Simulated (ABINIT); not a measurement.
**BP (P6_3mc): G0W0 with ABINIT, start to end**

Wanted: ground state, empty states, screening and self-energy for BP (P6_3mc).

Program: ABINIT 10.8.3. Level of theory: LDA and many-body steps on it, plane waves. Results are calculated unless marked as measured.

This is a report of a sequence of runs, with most program output left out.

## 1. Starting point

Symmetry: P6_3mc, No. 186, hexagonal system. Conventional cell: a = 3.188 Å, b = 3.188 Å, c = 5.290 Å, α = 90.00°, β = 90.00°, γ = 120.00°. B has 4 P at 1.96 to 1.98 Å nearest. Nearest to P lie 4 B at 1.96 to 1.98 Å. Farther neighbours are not listed.

The cell and positions are those that the Materials Project relaxed with its own functionals (PBE, PBE+U or r2SCAN), kept fixed. This is not the form that BP usually takes at ambient conditions.

## 2. Ground state

This step: ABINIT 10.8.3; DFT, LDA, plane waves, norm-conserving pseudopotentials.

The ground-state density comes first.

File run.abi:

```
acell 3*1.0 Angstrom
rprim 
  3.188315636131 0.000000000018 0.000000000000
  -1.594157818081 2.761162336164 0.000000000000
  0.000000000000 0.000000000000 5.290073530000
ntypat 2
znucl 5 15
natom 4
typat 1 1 2 2
xred 
  0.666666666667 0.333333333333 0.500407340000
  0.333333333333 0.666666666667 0.000407340000
  0.666666666667 0.333333333333 0.874592660000
  0.333333333333 0.666666666667 0.374592660000
pp_dirpath "pseudos"
pseudos "B.upf, P.upf"
ecut 34
ngkpt 6 6 4
nshiftk 1
shiftk 0 0 0
kptopt 1
chksymbreak 0
nband 14
occopt 1
tolvrs 1e-10
nstep 60
prtwf 0
optforces 0
optstress 0
indata_prefix "in"
outdata_prefix "out"
tmpdata_prefix "tmp"
```

Started as:

```
$ OMP_NUM_THREADS=1 mpirun -n 8 abinit run.abi > log
```

The job ended after 4.6 s (8 MPI ranks of Arm Neoverse V1, shared host; peak memory 0.52 GiB).

This step gave:

```
total energy               : -541.2021 eV
gap                        : 0.9249 eV
k of the valence top       : 0, 0, 0
k of the conduction bottom : 0.3333, 0.3333, 0
least direct gap           : 2.730 eV
```

The gap is indirect, with the least direct gap 1.80 eV higher.

## 3. Bands along the symmetry lines

The cheap functional maps the bands first; the places of the edges decide which points the dearer methods must see.

File run.abi:

```
acell 3*1.0 Angstrom
rprim 
  3.188315636131 0.000000000018 0.000000000000
  -1.594157818081 2.761162336164 0.000000000000
  0.000000000000 0.000000000000 5.290073530000
ntypat 2
znucl 5 15
natom 4
typat 1 1 2 2
xred 
  0.666666666667 0.333333333333 0.500407340000
  0.333333333333 0.666666666667 0.000407340000
  0.666666666667 0.333333333333 0.874592660000
  0.333333333333 0.666666666667 0.374592660000
pp_dirpath "pseudos"
pseudos "B.upf, P.upf"
ecut 34
iscf -2
irdden 1
kptopt 0
nkpt 75
kpt 
  0.00000000 0.00000000 0.00000000
  0.06250000 0.00000000 0.00000000
  0.12500000 0.00000000 0.00000000
  0.18750000 0.00000000 0.00000000
  0.25000000 0.00000000 0.00000000
  0.31250000 0.00000000 0.00000000
  0.37500000 0.00000000 0.00000000
  0.43750000 0.00000000 0.00000000
  0.50000000 0.00000000 0.00000000
  0.47916667 0.04166667 0.00000000
  0.45833333 0.08333333 0.00000000
  0.43750000 0.12500000 0.00000000
  0.41666666 0.16666666 0.00000000
  0.39583333 0.20833333 0.00000000
  0.37500000 0.25000000 0.00000000
  0.35416666 0.29166666 0.00000000
  0.33333333 0.33333333 0.00000000
  0.29166666 0.29166666 0.00000000
  0.25000000 0.25000000 0.00000000
  0.20833333 0.20833333 0.00000000
  0.16666666 0.16666666 0.00000000
  0.12500000 0.12500000 0.00000000
  0.08333333 0.08333333 0.00000000
  0.04166667 0.04166667 0.00000000
  0.00000000 0.00000000 0.00000000
  0.00000000 0.00000000 0.06250000
  0.00000000 0.00000000 0.12500000
  0.00000000 0.00000000 0.18750000
  0.00000000 0.00000000 0.25000000
  0.00000000 0.00000000 0.31250000
  0.00000000 0.00000000 0.37500000
  0.00000000 0.00000000 0.43750000
  0.00000000 0.00000000 0.50000000
  0.06250000 0.00000000 0.50000000
  0.12500000 0.00000000 0.50000000
  0.18750000 0.00000000 0.50000000
  0.25000000 0.00000000 0.50000000
  0.31250000 0.00000000 0.50000000
  0.37500000 0.00000000 0.50000000
  0.43750000 0.00000000 0.50000000
  0.50000000 0.00000000 0.50000000
  0.47916667 0.04166667 0.50000000
  0.45833333 0.08333333 0.50000000
  0.43750000 0.12500000 0.50000000
  0.41666666 0.16666666 0.50000000
  0.39583333 0.20833333 0.50000000
  0.37500000 0.25000000 0.50000000
  0.35416666 0.29166666 0.50000000
  0.33333333 0.33333333 0.50000000
  0.29166666 0.29166666 0.50000000
  0.25000000 0.25000000 0.50000000
  0.20833333 0.20833333 0.50000000
  0.16666666 0.16666666 0.50000000
  0.12500000 0.12500000 0.50000000
  0.08333333 0.08333333 0.50000000
  0.04166667 0.04166667 0.50000000
  0.00000000 0.00000000 0.50000000
  0.50000000 0.00000000 0.50000000
  0.50000000 0.00000000 0.43750000
  0.50000000 0.00000000 0.37500000
  0.50000000 0.00000000 0.31250000
  0.50000000 0.00000000 0.25000000
  0.50000000 0.00000000 0.18750000
  0.50000000 0.00000000 0.12500000
  0.50000000 0.00000000 0.06250000
  0.50000000 -0.00000000 0.00000000
  0.33333333 0.33333333 0.50000000
  0.33333333 0.33333333 0.43750000
  0.33333333 0.33333333 0.37500000
  0.33333333 0.33333333 0.31250000
  0.33333333 0.33333333 0.25000000
  0.33333333 0.33333333 0.18750000
  0.33333333 0.33333333 0.12500000
  0.33333333 0.33333333 0.06250000
  0.33333333 0.33333333 0.00000000
istwfk *1
nband 19
nbdbuf 6
tolwfr 1e-07
nstep 50
prtwf 0
prtvol 0
indata_prefix "in"
outdata_prefix "out"
tmpdata_prefix "tmp"
```

It took 7.2 s on 8 MPI ranks; peak memory 0.52 GiB; 57 s of CPU time.

Numbers from this step:

```yaml
gap: 0.9249 eV
k_of_the_valence_top: 0, 0, 0
k_of_the_conduction_bottom: 0.3333, 0.3333, 0
least_direct_gap: 2.730 eV
```

The gap is 0.925 eV, as in the run before at this level.

Electronic bands along the path, in eV, zero at the top of the highest filled band; v1 is the highest filled band, c1 the lowest empty one:

| point | v4 | v3 | v2 | v1 | c1 | c2 | c3 | c4 |
| --- | --- | --- | --- | --- | --- | --- | --- | --- |
| Γ | -2.11 | -0.44 | 0.00 | 0.00 | 2.73 | 2.73 | 3.17 | 3.21 |
| halfway | -3.52 | -3.48 | -1.87 | -1.25 | 1.88 | 3.98 | 4.36 | 5.23 |
| M | -6.41 | -4.34 | -4.25 | -2.06 | 1.13 | 3.70 | 4.45 | 4.66 |
| halfway | -6.44 | -5.60 | -4.34 | -3.50 | 1.91 | 3.56 | 6.00 | 6.71 |
| K | -7.30 | -5.02 | -5.02 | -4.81 | 0.92 | 7.27 | 7.27 | 7.59 |
| halfway | -4.80 | -3.82 | -2.25 | -2.10 | 3.06 | 3.73 | 4.53 | 5.26 |
| Γ | -2.11 | -0.44 | 0.00 | 0.00 | 2.73 | 2.73 | 3.17 | 3.21 |
| halfway | -1.89 | -1.89 | -0.47 | -0.47 | 3.18 | 3.18 | 3.35 | 3.73 |
| A | -1.28 | -1.28 | -1.28 | -1.28 | 3.67 | 3.67 | 4.13 | 4.13 |
| halfway | -4.04 | -4.04 | -2.60 | -2.60 | 2.58 | 2.58 | 5.24 | 5.24 |
| L | -3.44 | -3.44 | -3.32 | -3.32 | 2.12 | 2.12 | 2.67 | 2.67 |
| halfway | -5.17 | -5.17 | -3.02 | -3.02 | 2.82 | 2.82 | 4.35 | 4.35 |
| H | -6.50 | -6.50 | -2.85 | -2.85 | 3.13 | 3.13 | 4.78 | 4.78 |
| halfway | -3.97 | -3.97 | -3.63 | -3.63 | 3.77 | 3.77 | 4.96 | 4.96 |
| A | -1.28 | -1.28 | -1.28 | -1.28 | 3.67 | 3.67 | 4.13 | 4.13 |
| jump to L | -3.44 | -3.44 | -3.32 | -3.32 | 2.12 | 2.12 | 2.67 | 2.67 |
| halfway | -5.13 | -4.11 | -3.36 | -2.56 | 1.40 | 2.55 | 3.57 | 5.18 |
| M | -6.41 | -4.34 | -4.25 | -2.06 | 1.13 | 3.70 | 4.45 | 4.66 |
| jump to H | -6.50 | -6.50 | -2.85 | -2.85 | 3.13 | 3.13 | 4.78 | 4.78 |
| halfway | -7.26 | -5.45 | -3.90 | -3.90 | 2.12 | 4.71 | 4.71 | 7.23 |
| K | -7.30 | -5.02 | -5.02 | -4.81 | 0.92 | 7.27 | 7.27 | 7.59 |

## 4. Empty states on the mesh, 6×6×4 mesh, 861 bands

The sums over transitions need many empty states on a uniform mesh; this step solves for them.

File run.abi:

```
acell 3*1.0 Angstrom
rprim 
  3.188315636131 0.000000000018 0.000000000000
  -1.594157818081 2.761162336164 0.000000000000
  0.000000000000 0.000000000000 5.290073530000
ntypat 2
znucl 5 15
natom 4
typat 1 1 2 2
xred 
  0.666666666667 0.333333333333 0.500407340000
  0.333333333333 0.666666666667 0.000407340000
  0.666666666667 0.333333333333 0.874592660000
  0.333333333333 0.666666666667 0.374592660000
pp_dirpath "pseudos"
pseudos "B.upf, P.upf"
ecut 34
ngkpt 6 6 4
nshiftk 1
shiftk 0 0 0
kptopt 1
chksymbreak 0
irdden 1
istwfk *1
nband 861
prtvol 0
optdriver 6
gwr_task "HDIAGO"
paral_kgb 0
occopt 1
indata_prefix "in"
outdata_prefix "out"
tmpdata_prefix "tmp"
```

Run time: 68 s. Hardware: 8 MPI ranks; peak memory 4.5 GiB.

This step gave:

* gap: 0.9250 eV
* k of the valence top: 0, 0, 0
* k of the conduction bottom: 0.3333, 0.3333, 0
* least direct gap: 2.730 eV
* k points computed: 21
* lowest point of the top converged band, above the valence top: 379.9928 eV

On this mesh the gap is 0.925 eV.

## 5. Screening, 6×6×4 mesh, 401 bands, screening to 300.4 eV

The RPA dielectric matrix is built and inverted for each q.

This step: RPA screening on LDA, plane waves, norm-conserving pseudopotentials.

run.abi, as its differences from that of step 4:

```diff
@@ -22,10 +22,11 @@
 chksymbreak 0
-irdden 1
 istwfk *1
-nband 861
-prtvol 0
-optdriver 6
-gwr_task "HDIAGO"
-paral_kgb 0
 occopt 1
+irdwfk 1
+optdriver 3
+nband 401
+ecuteps 11.04
+inclvkb 2
+awtr 1
+symchi 1
 indata_prefix "in"
```

Run time: 14 min. Hardware: 8 MPI ranks; peak memory 7 GiB.

Numbers from this step:

| Item | Value |
| --- | --- |
| ε∞ with local fields, on this mesh, along the program's q direction | 9.382 |
| the same without local fields | 10.30 |
| plasma frequency | 21.77 eV |
| plane waves in the screening matrix | 549 |

Local fields lower ε∞ by 9 %.

## 6. Self-energy, 6×6×4 mesh, 401 bands, screening to 300.4 eV

The self-energy is evaluated for the states that the input lists, and the levels follow from it, in one-shot runs by the linearised quasiparticle equation.

This step: G0W0 on LDA, plane waves, norm-conserving pseudopotentials.

run.abi, as its differences from that of step 5:

```diff
@@ -25,8 +25,23 @@
 irdwfk 1
-optdriver 3
+optdriver 4
 nband 401
+gwcalctyp 0
+ecutsigx 34
+symsigma 1
+nkptgw 5
+kptgw 
+  0.0000000000 0.0000000000 0.0000000000
+  0.3333333333 0.3333333333 0.0000000000
+  0.5000000000 0.0000000000 0.0000000000
+  0.0000000000 0.0000000000 0.5000000000
+  0.5000000000 0.0000000000 0.5000000000
+bdgw 
+  7 10
+  6 11
+  7 10
+  5 10
+  7 10
 ecuteps 11.04
-inclvkb 2
-awtr 1
-symchi 1
+irdscr 1
+ppmodel 1
 indata_prefix "in"
```

Run time: 8.3 min. Hardware: 8 MPI ranks; peak memory 8.7 GiB; 66 min of CPU time.

Numbers from this step:

```
G0W0 gap on the mesh                         : 1.868 eV
starting gap on the mesh                     : 0.9250 eV
k of the valence top                         : 0, 0, 0
k of the conduction bottom                   : 0.3333, 0.3333, 0
Z at the valence top                         : 0.789
Z at the conduction bottom                   : 0.811
least direct G0W0 gap on the computed points : 3.637 eV
```

The gap on the mesh goes from 0.92 eV to 1.87 eV, a correction of +0.94 eV.

Limits: finite bands, cutoff and mesh; coarse k mesh. v1 is the top filled band, c1 the lowest empty one. The levels before and after the correction (eV, zero at the valence-band top of each column):

|  | conduction bottom | valence top |
| --- | --- | --- |
| Kohn-Sham | 0.92 | 0.00 |
| G0W0 | 1.87 | 0.00 |

|  | level | energy (eV) |
| --- | --- | --- |
| Kohn-Sham | Γ v2-v1 | 0.000 |
| Kohn-Sham | Γ c1-c2 | 2.730 |
| Kohn-Sham | (0.333 0.333 0) v3-v2 | -5.023 |
| Kohn-Sham | (0.333 0.333 0) v1 | -4.813 |
| Kohn-Sham | (0.333 0.333 0) c1 | 0.925 |
| Kohn-Sham | (0.333 0.333 0) c2-c3 | 7.272 |
| G0W0 | Γ v2-v1 | 0.000 |
| G0W0 | Γ c1-c2 | 3.637 |
| G0W0 | (0.333 0.333 0) v3-v2 | -5.113 |
| G0W0 | (0.333 0.333 0) v1 | -4.909 |
| G0W0 | (0.333 0.333 0) c1 | 1.868 |
| G0W0 | (0.333 0.333 0) c2-c3 | 8.323 |

## 7. Where the time went

Times are wall times on 8 MPI ranks of Arm Neoverse V1, shared host, good to a factor of about two.

| step | time | share | memory (GiB) |
| --- | --- | --- | --- |
| ground state | 4.6 s | 0 % | 0.52 |
| bands along the symmetry lines | 7.2 s | 1 % | 0.52 |
| empty states on the mesh | 68 s | 5 % | 4.5 |
| screening | 14 min | 60 % | 7.0 |
| self-energy | 8.3 min | 35 % | 8.7 |

## 8. Summary of results

```yaml
lda_gap: 0.92 eV, indirect
g0w0_gap_on_the_mesh: 1.87 eV
gw_settings: 6×6×4 mesh, 401 bands, screening to 300.4 eV, Godby-Needs plasmon pole
known_limits: not at the basis limit; coarse k mesh
```

In words: G0W0 moves the gap on the mesh from 0.92 eV to 1.87 eV (+0.94 eV), with Z of 0.79 and 0.81 at the edges. Local fields lower the RPA ε∞ on this mesh from 10.30 to 9.38. The dearest step here is «screening». Bands and cutoff are finite, so the gap is not at the basis limit. The miss can reach some tenths of an eV and take either sign; the mesh is an error of its own. The 6×6×4 mesh is coarse for this cell, which bears on the long-range parts of exchange and screening.

[Paths, hosts, dates, memory and timing lines, banners, echoed tables and standing remarks are left out of the program output.]

[Logs are printed without paths, hosts, clocks, repeated set-up lines and the standing remarks that a program may print on its own settings, such as how far it seeks lower states.]

[Runs of the session that timed out or met a known fault of the program may be left out.]

[Hosts, paths, dates, database ids (printed as entryN), source tags and the programs' standing remarks are cut or masked in the printed files.]

[G0W0 gaps are taken among the corrected bands and points alone; a level outside them can change the order at an edge.]

[Where the unnamed code stands beside ABINIT at settings called matched, ABINIT's density can come from a denser mesh and the files from another edition; pairs whose starting gaps differed by over 0.03 eV were left out, so agreement reads better than it is.]
